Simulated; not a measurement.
# What TiPd (Pm-3m) distorts into, part 3 of 3

Which phase does TiPd (Pm-3m) fall into along its unstable mode, and how much energy does it gain?

DFT PBEsol, scalar-relativistic, plane waves, PAW; PAW set soft_1.

So far. Step 5 (Energy along the mode, all amplitudes (two of the runs …): The lowest of the steps tried is at 0.14 Å, 9.63 meV/atom below the parent; the bottom of the well need not coincide with a step. Step 7 (The new phase in its own primitive cell): The largest force component left is 0.092 meV/Å and the pressure is -0.002 GPa, within the tolerances set. The cell now holds 15.10 Å³/atom. The relaxed cell has a, b, c = 6.486, 6.718, 2.773 Å (conventional setting).

## (8) Modes of the new phase, k-mesh 10×10×16

A relaxed structure may still be a saddle point, so its zone-centre modes are computed. No field response is asked, since the mesh shows no gap.

Contents of input.yaml:

```yaml
crystal:
  lattice:
    - [3.2430096446, -3.3592404225, 0.0]
    - [3.2430096446, 3.3592404225, 0.0]
    - [0.0, 0.0, 2.7726748876]
  atoms:
    - { symbol: Ti, position: [0.2177030307, 0.2177030307, 0.5] }
    - { symbol: Ti, position: [0.7822969693, 0.7822969693, 0.5] }
    - { symbol: Pd, position: [0.2894532212, 0.7105467788, 0.0] }
    - { symbol: Pd, position: [0.7105467788, 0.2894532212, 0.0] }
kpoints:
  mp_grid: { grid: [10, 10, 16] }
hamiltonian:
  xc: pbesol
  pseudopotentials: { kind: paw, paw: { folder: soft_1 }, xc_functional: pbe }
scf:
  occupations: { method: methfessel_paxton, width: 0.2 }
output:
  eigenvalues: true
phonons:
  method: dfpt
```

Launch:

```bash
> dft run input.yaml --threads 4 --pin off --max-ram 10240MiB --backend cpu --events-out ev --progress --plain --runs-dir out
```

Numbers of over 12 decimals in the logs are rounded to 6 here.

The program printed:

```text
zone centre: on kpoints.mp_grid the ground state, and the responses unless they are solved on pairs of k-points, stand on 468 of the mesh's 1600 k-points, reduced under 2 symmetry operations, with k and −k counted as one. Each operation leaves every solved displacement unchanged or reverses it
[...]
Crystal: 4 atoms, lattice volume = 60.411 Å³
Basis set: ecut = 420 eV, 1161 PW (Γ), exchange–correlation on 64×64×40 points (8 copies of the dense FFT grid, shifted against one another)
Bands: 36, of which v1, the nominal top of the filled ones, is band 30 counted from 1 (29 counted from 0)
Symmetry: 8 space group operations
k-points: 468 of 1600 (irreducible under 2 space group operations, time reversal used)
[...]
SCF iter   1: F=—  HF=-18797.852882 eV  |F-HF|=—  |Δ(HF+E_count)|=         —  Δρ=6.97e-1  dr2=5.27e2  ethr=3.10e-3  ⟨swp⟩=3.9  Hψ=49599  notcnv=0
[...]
SCF iter  13: F=-18763.447717 eV  HF=-18763.447717 eV  |F-HF|=0.00e0  |Δ(HF+E_count)|=  7.28e-12  S|Δr|=    0.00e0  Δρ=7.62e-8  dr2=1.96e-12  ethr=1.00e-12  ⟨swp⟩=10.9  Hψ=86358  notcnv=0
SCF 1 converged in 13 iterations: F = -18763.447717 eV  dr2 = 1.96e-12
[...]
DFPT response loops at Γ: preconditioner auto → Kerker (q_TF=auto, 2.725 Å⁻¹) (partly filled bands, converged f_vac=0.000); β = 1.00, the filter's whole step (`scf.mixing.beta` (0.50) is not read by the response loops under this deck's `scf.mixing.preconditioner`; to damp them name `kerker` or `kerker_dos`, under which they read `scf.mixing.beta`, and type it under 1.00, their step now; both keys bind the ground state too); Broyden in place of MSR1
SCF converged after 13 iterations
[...]
Free energy (F): -18763.447717 eV
[...]
Internal energy: -18763.451288 eV  (E = F + TS)
E sigma→0 (E₀):  -18763.448610 eV
Entropy (-TS):   0.003572 eV (0.893 meV/atom)
Fermi energy:    17.829271 eV
[...]
--- Band table (eV; the first three rows and the last of 468) ---
  k-point 0: bands = [... 26 lower, 15.3499, 16.1061, 17.4252, 17.4944, 17.7750, 17.8171, 18.3968, 19.7305, ... 8 higher]
  k-point 1: bands = [... 26 lower, 15.3243, 16.1467, 17.3966, 17.4954, 17.7515, 17.8646, 18.3782, 19.7141, ... 8 higher]
  k-point 2: bands = [... 26 lower, 15.3124, 16.2513, 17.2707, 17.3010, 17.8735, 18.1310, 18.3232, 19.6274, ... 8 higher]
  k-point 467: bands = [... 26 lower, 17.7250, 17.9561, 18.4625, 18.7065, 18.8059, 19.2455, 19.2535, 19.2710, ... 8 higher]
--- Phonons (Γ-DFPT): 6 representative perturbations + reference, on 468 of 1600 k-points (Σ response iterations 21) ---
  k mesh reduced under 2 symmetry operations, with k and −k counted as one. Each operation leaves every solved displacement unchanged or reverses it
  ASR residual: 2.719e-5 → 0.000e0 eV/Å²; symmetrization residual: 6.374e-6 eV/Å²
  ASR residual per site (eV/Å²): 8.07e-6 8.07e-6 2.72e-5 2.72e-5
  Γ frequencies (cm⁻¹): 0.00 0.00 0.00 39.09 94.92 118.76 135.29 164.98 187.53 203.78 233.58 254.70
  non-analytic LO–TO correction: not included (Born effective charges unavailable; polar crystals: no LO–TO splitting at Γ)
```

Run time: 3.8 min. Hardware: 4 threads of Arm Neoverse V1, shared host; peak memory 3.3 GiB; 14 min of CPU time.

This step gave:

| Item | Value |
| --- | --- |
| sum-rule residual before enforcement | 2.72e-5 eV/Å² |
| point group | mmm |
| highest optical mode at the zone centre (no LO-TO term) | 254.7 cm⁻¹ |
| lowest optical zone-centre mode | 39.09 cm⁻¹ |

Patterns of degenerate modes are one choice out of their space. The modes at Γ (shares of kinetic energy by element, %):

| mode | frequency (cm⁻¹) | symmetry | Ti % | Pd % |
| --- | --- | --- | --- | --- |
| 1 | 0.0 | acoustic | 31 | 69 |
| 2 | 0.0 | acoustic | 31 | 69 |
| 3 | 0.0 | acoustic | 31 | 69 |
| 4 | 39.1 | B1g | 21 | 79 |
| 5 | 94.9 | B3g | 0 | 100 |
| 6 | 118.8 | B2g | 100 | 0 |
| 7 | 135.3 | Ag | 18 | 82 |
| 8 | 165.0 | B1u | 69 | 31 |
| 9 | 187.5 | B2u | 69 | 31 |
| 10 | 203.8 | B3u | 69 | 31 |
| 11 | 233.6 | B1g | 79 | 21 |
| 12 | 254.7 | Ag | 82 | 18 |

Displacements in mode 4 (39.1 cm⁻¹), the largest set to 1:
```
Ti1  0.00  0.77  0.00
Ti2  0.00 -0.77  0.00
Pd3  1.00  0.00  0.00
Pd4 -1.00  0.00  0.00
```

Displacements in mode 12 (254.7 cm⁻¹), the largest set to 1:
```
Ti1 -1.00  0.00  0.00
Ti2  1.00  0.00  0.00
Pd3  0.00  0.32  0.00
Pd4  0.00 -0.32  0.00
```

Before it was imposed, the acoustic sum rule was missed by 2.7e-5 eV/Å². Small misses are needed for a sound result but don't prove that mesh and cutoff are converged. The lowest optical mode is real, 39.1 cm⁻¹.

## (9) Outcome

```yaml
unstable_mode_of_the_parent: q = (0, -0.5, -0.5), 85i cm⁻¹
depth_at_the_lowest_point_sampled: 9.63 meV/atom
largest_atomic_shift_at_that_point: 0.14 Å
space_group_reached_within_0p01_a: Cmmm
energy_gained_over_the_parent_first_relaxation_on_the_mesh_of_the_frozen_mode: 78.6 meV/atom
volume_per_atom_phase_reached: 15.1 Å³
lowest_optical_zone_centre_mode_phase_reached: 39.1 cm⁻¹
highest_optical_mode_at_the_zone_centre_no_lo_to_term_phase_reached: 255 cm⁻¹
```

**Reading.** Along this mode the structure falls into Cmmm, 78.6 meV/atom below the parent. At the parent's cell the well is 9.629 meV/atom deep on the steps tried, with its lowest point at a shift of 0.14 Å. Relaxing atoms and cell changes the gain by +69.02 meV/atom against the lowest step (energies at zero smearing). Most of the total comes from this relaxation. The new phase has no imaginary mode at the zone centre of its cell; other wavevectors were not checked. Of the 4 patterns followed to their end from this parent, this one ends 12.5 meV/atom above the lowest, Pmma. Each path keeps the symmetry of its pattern, so a lower phase may lie along a pattern not tried. With no gap, or one that is small against the smearing, the frequencies hang on the k mesh and the smearing, most of all near Kohn anomalies. The PAW files were made for PBE and serve the other functionals too. A phonon run warned that its eigensolver left some bands unconverged in a pass.

[Logs are printed without paths, hosts, clocks, repeated set-up lines and the standing remarks that a program may print on its own settings, such as how far it seeks lower states.]

[Hosts, paths, dates, database ids (printed as entryN), source tags and the programs' standing remarks are cut or masked in the printed files.]
